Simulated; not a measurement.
# Cl_i (8-fold void) (−1) in a 54-atom cell of NaCl (Fm-3m), part 2 of 2

How does the lattice of NaCl (Fm-3m) respond to Cl_i (8-fold void) at charge −1, and which states lie at the filling edge? The model is a cell of 54 host atoms with 1 Cl put in.

Plane-wave PAW DFT, PBEsol; relaxation and single points of a defect supercell at fixed charge in a uniform background.

So far: The starting structure; Relaxation, PBEsol.

## Step 3: Single point

Level of this step: plane-wave PAW DFT, PBEsol; single point of a charged defect supercell on the structure relaxed with PBEsol; PAW set soft_1.

The relaxed structure is kept and the sampling changed to a 2×2×2 shifted mesh. This run also reports how far each state near the gap is spread.

The sampling is now a 2×2×2 shifted mesh.

qm1.point/input.yaml reads:

```yaml
crystal:
  checkpoint: "../qm1.relax.run"
  host: checkpoint
total_charge: -1
basis:
  ecutwfc: 420
  xc_grid: 2
hamiltonian:
  xc: pbesol
  pseudopotentials: { kind: paw, paw: { folder: soft_1 }, xc_functional: pbe }
kpoints:
  mp_grid: { grid: [2, 2, 2], shift: [0.5, 0.5, 0.5] }
scf:
  occupations: { method: fermi_dirac, width: 0.01 }
  max_iter: 100
output:
  forces: true
  eigenvalues: true
  charged_corrections:
    epsilon: 2.56
    static_epsilon: 6.02
    defect_position: [0.25, 0.25, 0.916667]
  eigenstates: { localisation: true }
  populations: true
  band_densities: [{ bands: [v1, v1] }, { bands: [c1, c1] }]
  write_density: true
  write_potential: true
  volumetric_format: npy
  elf: true
checkpoint:
  read: "../qm1.relax.run"
  write: "../qm1.point.run"
  compress: false
  write_wavefunctions: false
  write_every: 100000
```

On the command line:

```bash
> dft run input.yaml --threads 4 --pin off --max-ram 7536MiB --backend cpu --events-out ev --progress --plain --runs-dir out
```

Numbers of over 12 decimals in the logs are rounded to 6 here.

Log:

```text
[...]
crystal.checkpoint: the structure is that of <dir>, a `relax` run, at its step 6: its result, under pbesol at a charge of -1 e; 55 atoms read, 0 with a starting moment; crystal.structure_sha256 for this input is
[...]
Crystal: 55 atoms, lattice volume = 1186.628 Å³
Basis set: ecut = 420 eV, 23289 PW (Γ), exchange–correlation on 160×160×160 points (8 copies of the dense FFT grid, shifted against one another)
Bands: 275, of which v1, the nominal top of the filled ones, is band 220 counted from 1 (219 counted from 0)
Symmetry: 1 space group operations
[...]
k-points: 4 of 8 (time reversal used)
[...]
iter 1 solved again at ethr=2.84e-7 eV; its pass at ethr=3.10e-3 eV (dr2=1.25e-3 eV) is discarded
[...]
SCF iter   5: F=-69643.491434 eV  HF=-69643.491434 eV  |F-HF|=1.78e-8  |Δ(HF+E_count)|=   4.32e-7  Δρ=2.24e-6  dr2=5.22e-8  ethr=2.27e-11  ⟨swp⟩=17.2  Hψ=9392  notcnv=0
SCF 1 converged in 5 iterations: F = -69643.491434 eV  dr2 = 5.22e-8
[...]
SCF converged after 5 iterations
Free energy (F): -69643.491434 eV
[...]
Internal energy: -69643.491434 eV  (E = F + TS)
E sigma→0 (E₀):  -69643.491434 eV
Fermi energy:    4.716139 eV
[...]
--- Forces (eV/Å), atoms counted from 1 ---
  atom   1  Na     0.00143034     0.00107077    -0.00193448
  atom   2  Cl    -0.00242860    -0.00357969     0.00602002
  [... 3 atoms left out ...]
  atom   6  Cl     0.01260932     0.01092332     0.01343830
  atom   7  Na    -0.00081520     0.00333932     0.00329874
  [... 4 atoms left out ...]
  atom  12  Cl     0.00062841     0.00211612     0.00103694
  [... 6 atoms left out ...]
  atom  19  Na     0.00042230    -0.00192994     0.00278690
  atom  20  Cl     0.00206298     0.00107126     0.00086008
  [... 3 atoms left out ...]
  atom  24  Cl     0.00597940    -0.00249849    -0.00182247
  atom  25  Na    -0.00254432    -0.00209942    -0.00226416
  [... 3 atoms left out ...]
  atom  29  Na     0.00198263     0.00447017    -0.00324686
  [... 25 atoms left out ...]
  atom  55  Cl    -0.00880192    -0.00390612    -0.00909222
  max |Σ_I F_I| component: 3.84e-5 eV/Å
--- Charged-cell corrections in eV (Makov–Payne, q = -1.000 e, ε = 2.560 of the electrons, 6.020 with the ions) ---
[...]
E_corr1          = +0.767273  (monopole, q²α_M/2εL)
  F Makov-Payne    = n/a  (the rows are of the electrons' constant alone; dft place-levels tells what screens the charge)
[...]
--- Band table (eV) ---
[...]
[... further k-points left out ...]
--- Löwdin populations: 55 sites ---
  site symbol       q [e]
     0     Na      8.3217
     1     Cl      7.6631
  [... 3 atoms left out ...]
     5     Cl      7.6632
     6     Na      8.3091
  [... 4 atoms left out ...]
    11     Cl      7.6632
  [... 6 atoms left out ...]
    18     Na      8.3091
    19     Cl      7.6502
  [... 3 atoms left out ...]
    23     Cl      7.6631
    24     Na      8.3090
  [... 3 atoms left out ...]
    28     Na      8.3091
  [... 25 atoms left out ...]
    54     Cl      7.6518
  spilling = 0.002601 (of n_electrons = 440.000000)
--- Band densities, each state counted as filled ---
  window                                       electrons  max residual (eV)  cut levels
  bands: [v1, v1]                               2.000000             2.5e-9           0
  bands: [c1, c1]                               2.000000             3.4e-4           0
```

The job ended after 34 s (4 threads of Intel Xeon 6975P-C (Granite Rapids), shared host; peak memory 5.2 GiB; 2.1 min of CPU time).

In the SCF lines HF is the Harris–Foulkes energy and dr2 the Hartree energy of the density residual, in eV; the loop may stop once dr2 is under the threshold and the program's other checks hold. Hψ counts applications of the Hamiltonian.

Under PBEsol at a 2×2×2 shifted mesh the largest force component on this structure is 0.01 eV/Å.

States next to the filling edge at the first k-point, on the run's own zero (eigenstates.tsv). The participation number counts the atoms that a state is spread over, of 55; bands count from 0.

| spin | band | energy (eV) | occupation | participation | largest share on | share |
| --- | --- | --- | --- | --- | --- | --- |
| both | 214 | 1.643 | 2.00 | 9.6 | Cl6 | 0.16 |
| both | 215 | 1.645 | 2.00 | 9.1 | Cl12 | 0.20 |
| both | 216 | 1.695 | 2.00 | 7.8 | Cl12 | 0.19 |
| both | 217 | 2.766 | 2.00 | 3.4 | Cl55 | 0.41 |
| both | 218 | 2.809 | 2.00 | 3.8 | Cl55 | 0.40 |
| both | 219 | 2.821 | 2.00 | 3.8 | Cl55 | 0.40 |
| both | 220 | 6.562 | 0.00 | 51.9 | Na15 | 0.02 |
| both | 221 | 7.785 | 0.00 | 52.3 | Cl26 | 0.03 |
| both | 222 | 8.219 | 0.00 | 45.2 | Cl34 | 0.04 |
| both | 223 | 8.220 | 0.00 | 45.3 | Cl46 | 0.04 |
| both | 224 | 8.235 | 0.00 | 42.2 | Cl52 | 0.05 |

Under PBEsol at the first k-point of a 2×2×2 shifted mesh, the highest filled state is spread over 4 of 55 atoms, and the lowest empty one, 3.74 eV above it, is spread over 52 of 55 atoms.

Valence electrons by atom (Löwdin), nearest atoms first, with the excess over far atoms of the same element, which can also hold differences between inequivalent host sites (the log counts sites from 0):

| atom | distance from the centre (Å) | electrons | excess |
| --- | --- | --- | --- |
| Cl55 | 0.01 | 7.652 | 0.001 |
| Na19 | 2.50 | 8.309 | -0.010 |
| Na25 | 2.51 | 8.309 | -0.010 |
| Na29 | 2.51 | 8.309 | -0.010 |
| Na7 | 2.52 | 8.309 | -0.010 |
| Cl24 | 2.99 | 7.663 | 0.013 |
| Cl2 | 3.00 | 7.663 | 0.013 |
| Cl12 | 3.01 | 7.663 | 0.013 |

Smooth density of the highest filled band in the ac plane at fractional y = 0.250, through the centre, with atoms of Cl within 0.45 Å of it.

Values in units of 1e-2 Å⁻³, 13 rows by 16 columns, each cell a mean:
```
0.0 0.3 2.8 5.7 7.2 2.2 0.1 0.0 0.0 0.0 0.0 0.0 0.0 0.0 0.0 0.0
0.1 0.3 0.8 5.3 5.3 3.2 0.3 0.3 0.1 0.0 0.0 0.0 0.0 0.0 0.0 0.0
0.2 0.6 0.8 0.4 1.1 0.7 0.2 0.7 0.5 0.2 0.1 0.1 0.1 0.1 0.1 0.0
0.1 0.3 0.3 0.2 0.1 0.1 0.0 0.2 0.2 0.3 0.2 0.0 0.0 0.0 0.0 0.0
0.0 0.1 0.1 0.0 0.0 0.0 0.0 0.0 0.0 0.0 0.1 0.0 0.0 0.0 0.0 0.0
0.0 0.0 0.0 0.0 0.0 0.0 0.0 0.0 0.0 0.0 0.0 0.0 0.0 0.0 0.0 0.0
0.0 0.0 0.1 0.0 0.0 0.0 0.0 0.0 0.0 0.0 0.0 0.0 0.0 0.0 0.0 0.0
0.0 0.0 0.1 0.0 0.0 0.0 0.0 0.0 0.0 0.0 0.0 0.0 0.0 0.1 0.0 0.0
0.1 0.1 0.0 0.0 0.0 0.0 0.0 0.0 0.0 0.0 0.0 0.0 0.0 0.0 0.0 0.0
0.2 0.3 0.1 0.0 0.0 0.0 0.0 0.0 0.0 0.0 0.0 0.0 0.0 0.0 0.0 0.0
0.1 0.3 0.4 0.1 0.0 0.0 0.0 0.0 0.0 0.0 0.0 0.0 0.0 0.0 0.0 0.0
0.0 0.2 0.4 0.2 0.0 0.0 0.0 0.0 0.0 0.0 0.0 0.0 0.0 0.0 0.0 0.0
0.0 0.2 0.7 1.0 0.8 0.1 0.0 0.0 0.0 0.0 0.0 0.0 0.0 0.0 0.0 0.0
```
Columns run along a (11.9 Å), rows up along c (11.9 Å). Atoms in or near the plane, at fractional coordinates: Cl at (0.25, 0.92).

Smooth density of the lowest empty band in the ac plane at fractional y = 0.250, through the centre, with atoms of Cl within 0.45 Å of it.

Ten steps, logarithmic in the rise over the least value, from '0' (0.05 × 1e-3 Å⁻³) to '9' (2.90 × 1e-3 Å⁻³), each cell a mean:
```
876535898635678898889988889988888
876534888873567888888887778888888
765431578995235677888875455678887
654321136875201245677764577646777
654431233333321244466775479864676
654553355555555345555666556765566
555544567776777665555556777666776
655666677887778887666666788888888
876667778888888998877766789999999
876667788888888899988766678999999
876545788888766678998865456899999
876775478898756766899875577678999
876798657898767986689987579866899
876578646889876786578998757864688
666654456888888755678888876544567
656666667888889988889988898776676
655677788898889999999998899988877
655567788888888899999998888999887
755545788888765678999986556789988
764544578888757766899986577568998
875322467888867986689997579867899
876520256888876676578998767766788
776530025677788766678888887667788
776534553466788888888888898888888
```
Columns run along a (11.9 Å), rows up along c (11.9 Å). Atoms in or near the plane, at fractional coordinates: Cl at (0.25, 0.92).

Electrostatic potential energy in the ac plane at fractional y = 0.250, through the centre, with atoms of Cl within 0.45 Å of it. With pseudopotentials it is smooth inside the atoms' cores, unlike the true potential.

Ten even steps from '0' (-9.2 eV) to '9' (8.1 eV), each cell a mean:
```
777884000378777899999876678999998
988996000018998999999998888999999
999999400005999999999999878899999
999999962016999999999999732589999
988789999888999977899999840058999
788778999888899987788778875357887
567888999876678999888766788888876
556899999875567899998765578999987
767789999987667899999987678999998
888899999998888899999998888999999
998789999999987899999999878999999
997435899999975468999999743689999
888400588888884006888888730058888
778753578777787535787777874357877
557888888764568888887645688888876
656789999875457899998754578999987
877889999987667899999876678999999
988889999998888899999988888999999
998789999999987889999999878899999
998778999999975368999998743689999
899988999888885005888888740168888
789999999877787545787777875467877
567999999875568888887645688888876
556898657886567899998754578999987
```
Columns run along a (11.9 Å; values clipped at the 3rd and 97th percentile), rows up along c (11.9 Å). Atoms in or near the plane, at fractional coordinates: Cl at (0.25, 0.92).

From the caveats of place-levels on the PBEsol run of this state at a 2×2×2 shifted mesh, each cut to its opening words:

- charge −1: its alignment with the host at atomic sites is doubtful: the mean over the far sites moves by +0.1972 eV from their farther parts to their nearer, more than [...]
- charge −1: its displacements don't fall off away from the defect: farther atoms stand 0.042 Å off the host's places

## Step 4: Summary of results

```
charge                                                                 : −1
total moment                                                           : none, the run has no spin polarisation
energy gained in the first finished relaxation of this state as set up : 4.38 eV, from the start as set up
largest displacement from the places given at the start                : 0.58 Å
neighbours of Cl55                                                     : Na 2.51, Na 2.51, Na 2.51, Na 2.51, Cl 3.00, Cl 3.00, Cl 3.00, Cl 3.01 Å
correction by place-levels, image charge and alignment (PBEsol)        : 0.19 eV
highest filled state at the first k-point                              : spread over 4 of 55 atoms
lowest empty state at the first k-point                                : 3.74 eV above it, spread over 52 of 55 atoms
```

In words: At charge −1 the cell relaxes by 4.38 eV from its start (a figure that depends in part on that start) in its first finished relaxation; after the last one (PBEsol) atoms stand up to 0.58 Å from the places given at the start; at the first k-point the highest filled state is spread over 4 of 55 atoms and the lowest empty one lies 3.74 eV above it. place-levels (PBEsol) holds charge −1 at 0 μB, and puts (0/−1) at 2.28 eV above the valence top, with a gap of 5.01 eV. The energy fell by 4.377 eV from the randomly displaced start; against the sites as typed, Cl6 ends farthest off, by 0.58 Å, once the mean shift is taken out. Against a neutral run at the same places, place-levels reads the difference in charge as narrow (1.41 Å where it is widest against the cell, wide from 1.68 Å); the carrier so read can be that of either run. Limits: PBEsol makes the gap too small and tends to spread out bound carriers.

[Logs are printed without paths, hosts, clocks, repeated set-up lines and the standing remarks that a program may print on its own settings, such as how far it seeks lower states.]

[Hosts, paths, dates, database ids (printed as entryN), source tags and the programs' standing remarks are cut or masked in the printed files.]

[A defect's name tells the site on which it was built; relaxed atoms can leave that site.]

[For some hosts the program warned that the k-mesh of the response run may be too coarse for force constants and the static dielectric constant; such warnings are not shown here.]
